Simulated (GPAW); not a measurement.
# Cl K-edge XANES of KClO3 (R3m), part 2 of 2

Aim: the near-edge shape at the Cl K edge of KClO3 (R3m), and what the core hole does to it.

GPAW 26.7.0; X-ray absorption from dipole matrix elements to empty bands, plane-wave PAW LDA.

So far. Step 5 (Spectrum with FCH, Cl atom 2): Main maxima below 24 eV (height): 0.1 eV (12.20) and 12.2 eV (1.71).  Step 5 (Spectrum with FCH, Cl atom 2): The hole costs E(hole) − E(ground) = 2830.12 eV, and the lowest empty level of the hole cell on the spectrum's mesh lies at 2.58 eV, which puts the zero at 2832.70 eV. One term is added: -17.80 eV, since the hole is spin-paired here and a spin-polarised one costs that much less in the free atom (computed apart). The photon energy is then 2814.90 eV.

## Step 7: Spectrum with FCH, Cl atom 2

This attempt departs from the first core-hole run: cutoff (eV) to 120.

Contents of xas.py:

```python
import numpy as np
from ase import Atoms
from ase.parallel import parprint, paropen
from gpaw import GPAW, PW, FermiDirac, Mixer, MixerDif, setup_paths
from gpaw.test import gen
setup_paths.insert(0, '.')
gen('Cl', name='fch1s', xcname='LDA', corehole=(1, 0, 1), write_xml=True)
from gpaw.mpi import world
world.barrier()

atoms = Atoms('K4Cl4O12',
    cell=[[-5.8240164, -3.36249744, 3.0349034],
     [5.8240164, -3.36249744, 3.0349034],
     [0, 6.72499487, 3.0349034]],
    scaled_positions=[[0.981463, 0.981463, 0.981463],
     [0.481463, 0.481463, 0.981463],
     [0.481463, 0.981463, 0.481463],
     [0.981463, 0.481463, 0.481463],
     [0.489136, 0.489136, 0.489136],
     [0.989136, 0.989136, 0.489136],
     [0.989136, 0.489136, 0.989136],
     [0.489136, 0.989136, 0.989136],
     [0.6208065, 0.6208065, 0.412752],
     [0.1208065, 0.1208065, 0.412752],
     [0.1208065, 0.6208065, 0.912752],
     [0.6208065, 0.1208065, 0.912752],
     [0.6208065, 0.412752, 0.6208065],
     [0.1208065, 0.912752, 0.6208065],
     [0.1208065, 0.412752, 0.1208065],
     [0.6208065, 0.912752, 0.1208065],
     [0.412752, 0.6208065, 0.6208065],
     [0.912752, 0.1208065, 0.6208065],
     [0.912752, 0.6208065, 0.1208065],
     [0.412752, 0.1208065, 0.1208065]],
    pbc=True)
atoms.calc = calc = GPAW(legacy_gpaw=True, mode=PW(120), xc='LDA', setups={4: 'fch1s'},
    kpts={'size': (3, 3, 3), 'gamma': True}, occupations=FermiDirac(0.02),
    charge=0, mixer=Mixer(0.1, 5, 50), maxiter=150,
    convergence={'density': 0.0001}, txt='scf.txt')
energy = atoms.get_potential_energy() + calc.get_reference_energy()
ef = calc.get_fermi_level()
out = dict(energy=energy, fermi=ef, forces=atoms.get_forces().tolist())
parprint(f'all-electron energy {energy:.4f} eV, Fermi level {ef:.4f} eV')
ev = np.array([[calc.get_eigenvalues(k, s) for k in range(len(calc.get_ibz_k_points()))] for s in range(calc.get_number_of_spins())])
out['homo'], out['lumo'], out['counts'] = ev[ev < ef].max(), ev[ev > ef].min(), sorted(set((ev < ef).sum((0, 2)).tolist()))
out['filled'] = (ev[:, 0] < ef).sum(1).tolist()

from ase.units import Ha
from gpaw.xas import dipole_matrix_elements
nb = int(calc.get_number_of_electrons() / 2) + 214
top, nb = nb, nb + 8 + nb // 12
nscf = calc.fixed_density(kpts={'size': (2, 2, 2), 'gamma': True}, nbands=nb,
    convergence={'bands': top, 'eigenstates': 1e-5}, maxiter=60, txt='nscf.txt')
cell = atoms.cell.array
ops = [cell.T @ U.T @ np.linalg.inv(cell.T) for U in nscf.wfs.kd.symmetry.op_scc]
filled = [68]  # bands filled in the ground state, by spin
E = np.arange(-6, 34, 0.1)
fwhm = np.interp(E, [4, 25], [0.9, 3.5])
Y, X, zero, highest = 0, 0, 1e9, 1e9
for spin in range(nscf.get_number_of_spins()):
    wfs = nscf.wfs
    A = dipole_matrix_elements(wfs.setups[4])
    eps = np.zeros((wfs.kd.nibzkpts, nb))
    d = np.zeros((3, A.shape[1], wfs.kd.nibzkpts, nb), complex)
    for kpt in wfs.kpt_u:
        if kpt.s == spin and 4 in kpt.P_ani:
            eps[kpt.k] = kpt.eps_n * Ha
            d[:, :, kpt.k] = (kpt.weight * wfs.nspins / 2) ** 0.5 * np.inner(A, kpt.P_ani[4])
    world.sum(eps)
    world.sum(d)
    T = np.einsum('amkn,bmkn->abkn', d, d.conj()).real
    T = sum(np.einsum('ai,ijkn,bj->abkn', R, T, R) for R in ops) / len(ops)
    empty = np.ones_like(eps, bool) & (np.arange(nb) >= filled[spin])
    zero, highest = min(zero, eps[empty].min()), min(highest, eps[:, top - 1].min())
    lines = [(eps, T, empty)] if spin == 0 else lines + [(eps, T, empty)]
for eps, T, empty in lines:
    f = np.einsum('aakn->akn', T).reshape(3, -1)
    x = eps.ravel() - zero
    w = np.interp(x, E, fwhm) / 2.35482
    g = np.exp(-0.5 * ((E[:, None] - x) / w) ** 2) / (w * (2 * np.pi) ** 0.5)
    Y = Y + (f * empty.ravel()) @ g.T
    X = X + (f * ~empty.ravel()) @ g.T
out.update(E=E.round(2).tolist(), xas=Y.tolist(), xes=X.tolist(), zero=zero, valid=highest - zero, nk=len(eps), nb=nb)
for i in range(0, len(E), 10):
    parprint(f'{E[i]:7.2f}', *(f'{v:10.3e}' for v in Y[:, i]))
import json
with paropen('out.json', 'w') as f:
    json.dump(out, f)
```

On the command line:

```
OMP_NUM_THREADS=1 mpirun -n 4 gpaw python xas.py
```

Elapsed: 45 s, on 4 MPI ranks of Arm Neoverse V2, shared host; peak memory 0.23 GiB.

The run finished. A setting was moved off its sound value on purpose, so it serves as a test and not as the result.

The fault put into the input: the cutoff is far too low.

This run also has another mesh (2×2×2 against 3×3×3), so part of the 33 % r.m.s. difference comes from the mesh. The highest intensity below 16 eV goes from 0.1 eV (12.20) to 0.3 eV (9.90).

| E (eV) | first run | this run |
| --- | --- | --- |
| -2.0 | 0.00 | 0.00 |
| -0.5 | 4.07 | 1.65 |
| 1.0 | 3.06 | 2.71 |
| 2.5 | 0.00 | 0.75 |
| 4.0 | 0.31 | 0.80 |
| 5.5 | 0.23 | 0.40 |
| 7.0 | 0.48 | 0.48 |
| 8.5 | 0.35 | 0.54 |
| 10.0 | 0.55 | 0.72 |
| 11.5 | 1.45 | 1.28 |
| 13.0 | 1.43 | 0.75 |
| 14.5 | 0.85 | 0.70 |
| 16.0 | 0.70 | 0.58 |
| 17.5 | 0.63 | 0.57 |
| 19.0 | 0.56 | 0.59 |
| 20.5 | 0.48 | 0.63 |
| 22.0 | 0.39 | 0.64 |
| 23.5 | 0.38 | 0.59 |
| 25.0 | 0.40 | 0.51 |
| 26.5 | 0.44 | 0.47 |
| 28.0 | 0.48 | 0.49 |
| 29.5 | 0.49 | 0.45 |
| 31.0 | 0.50 | 0.42 |

## Step 8: What the core hole does

Both curves are counted from their own zero, so only the shift of weight within the empty states shows.

| E (eV) | no hole | FCH |
| --- | --- | --- |
| -2.0 | 0.00 | 0.00 |
| -1.0 | 0.02 | 0.26 |
| 0.0 | 2.60 | 11.86 |
| 1.0 | 4.60 | 3.06 |
| 2.0 | 2.32 | 0.01 |
| 3.0 | 0.29 | 0.03 |
| 4.0 | 0.56 | 0.31 |
| 5.0 | 0.63 | 0.23 |
| 6.0 | 0.21 | 0.27 |
| 7.0 | 0.29 | 0.48 |
| 8.0 | 0.41 | 0.44 |
| 9.0 | 0.88 | 0.36 |
| 10.0 | 1.05 | 0.55 |
| 11.0 | 0.99 | 1.06 |
| 12.0 | 0.89 | 1.69 |
| 13.0 | 0.75 | 1.43 |
| 14.0 | 0.63 | 0.99 |
| 15.0 | 0.54 | 0.76 |
| 16.0 | 0.56 | 0.70 |
| 17.0 | 0.66 | 0.66 |
| 18.0 | 0.74 | 0.61 |
| 19.0 | 0.74 | 0.56 |
| 20.0 | 0.65 | 0.51 |
| 21.0 | 0.56 | 0.44 |
| 22.0 | 0.49 | 0.39 |
| 23.0 | 0.44 | 0.37 |
| 24.0 | 0.40 | 0.38 |
| 25.0 | 0.37 | 0.40 |
| 26.0 | 0.36 | 0.43 |
| 27.0 | 0.36 | 0.46 |
| 28.0 | 0.36 | 0.48 |
| 29.0 | 0.36 | 0.48 |
| 30.0 | 0.38 | 0.49 |
| 31.0 | 0.42 | 0.50 |

With each curve scaled to its own mean, the area from −2 to 6 eV with the hole is 14.8 against 11.2, and the centre of weight from −1 to 20 eV moves by -1.1 eV: the hole pulls the absorber's empty states down.

## Step 9: What came out

| Quantity | Value |
| --- | --- |
| absorber and edge | Cl K, atom 2 of the ground-state input (counted from 1) |
| surroundings | 3 O at 1.51 Å (pyramidal, site symmetry 3m) |
| highest intensity below 16 eV | 0.1 eV above the zero, height 12.20 |
| photon energy of the zero, with the added terms | 2814.9 eV (raw 2832.7 eV; LDA puts this hole about 10 eV below PBE, itself good to a few eV) |

The Cl K edge of atom 2, with 3 O at 1.51 Å (pyramidal, site symmetry 3m), has its highest intensity of the first 16 eV at 0.1 eV above the zero, near 2815 eV in photon energy (LDA puts this hole about 10 eV below PBE, itself good to a few eV), 12.2 times the mean level of the first 20 eV (Gaussian full width 0.9 eV up to 4 eV, rising linearly to 3.5 eV at 25 eV). With each curve scaled to its own mean, the area from −2 to 6 eV with the hole is 14.8 against 11.2, and the centre of weight from −1 to 20 eV moves by -1.1 eV: the hole pulls the absorber's empty states down. At the Cl K edge of atom 2 polarisation matters most near 0.0 eV, where the curves differ by 15.2 on this scale. The mesh is coarse (0.31 Å⁻¹ between points), so small maxima may be mesh ripples. The structure is a computed Materials Project entry and may be a hypothetical form.

[Logs are printed without paths, hosts, clocks, repeated set-up lines and the standing remarks that a program may print on its own settings, such as how far it seeks lower states.]

[Hosts, paths, dates, database ids (printed as entryN), source tags and the programs' standing remarks are cut or masked in the printed files.]

[Lists of maxima count a maximum above −3 eV only where it reaches 4 % of the highest in the window and stands out from its surroundings by 2 % of it (1.5 % where it reaches 55 %); shoulders and weaker maxima are passed over, and of the rest the first, up to two pre-edge ones and the few strongest are named.]
